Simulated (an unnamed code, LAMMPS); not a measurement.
# Settings and their price: amorphous Cd12Hg24S36 (72 atoms)

Density of this cell: 6.45 g/cm³. The cell holds 72 atoms: 12 Cd, 24 Hg and 36 S. Cell: a = 12.348 Å, b = 12.348 Å, c = 12.348 Å, α = 90.0°, β = 90.0°, γ = 90.0°. 72 atoms (12 Cd, 24 Hg, 36 S) placed at random at 6.45 g/cm³, melted at 2500 K for 10 ps at fixed volume with the Stillinger-Weber II-VI potential (Zhou et al., Phys. Rev. B 88, 085309 (2013)). Quenched from 2500 K to 100 K at 300 K/ps and fixed volume, held 5 ps, then minimised at fixed cell.

Geometry: as in the input.

Reference run: Kohn-Sham DFT, PBE, PAW (set soft_2, large core), plane waves (unnamed code), cutoff 420 eV, Γ point, gaussian smearing of 0.05 eV.

| Quantity | Value |
| --- | --- |
| r.m.s. force component | 0.3758 eV/Å |
| pressure | -0.5663 GPa |
| spacing of highest filled and lowest empty level | 0.0581 eV |
| SCF cycles | 16 |
| time | 46 s on 4 threads of Arm Neoverse V2, shared host |

Variants, in no order:
A. functional BLYP
B. support functions low
C. scf.occupations.method = "cold" and scf.occupations.width = 0.2
D. dispersion D3(BJ)
E. cutoff 300 eV

**Question.** Rank the variants by how far their forces lie from the reference's, least first.

B, E, D, C, A.

```
                                                           variant  Δ force, r.m.s. (meV/Å)  share of r.m.s. force (%)
                                          B. support functions low                     1.02                      0.273
                                                  E. cutoff 300 eV                     3.93                       1.05
                                              D. dispersion D3(BJ)                     8.62                       2.30
C. scf.occupations.method = "cold" and scf.occupations.width = 0.2                     27.7                       7.38
                                                A. functional BLYP                     79.3                       21.1
```

[Logs are printed without paths, hosts, clocks, repeated set-up lines and the standing remarks that a program may print on its own settings, such as how far it seeks lower states.]

[Hosts, paths, dates, database ids (printed as entryN), source tags and the programs' standing remarks are cut or masked in the printed files.]
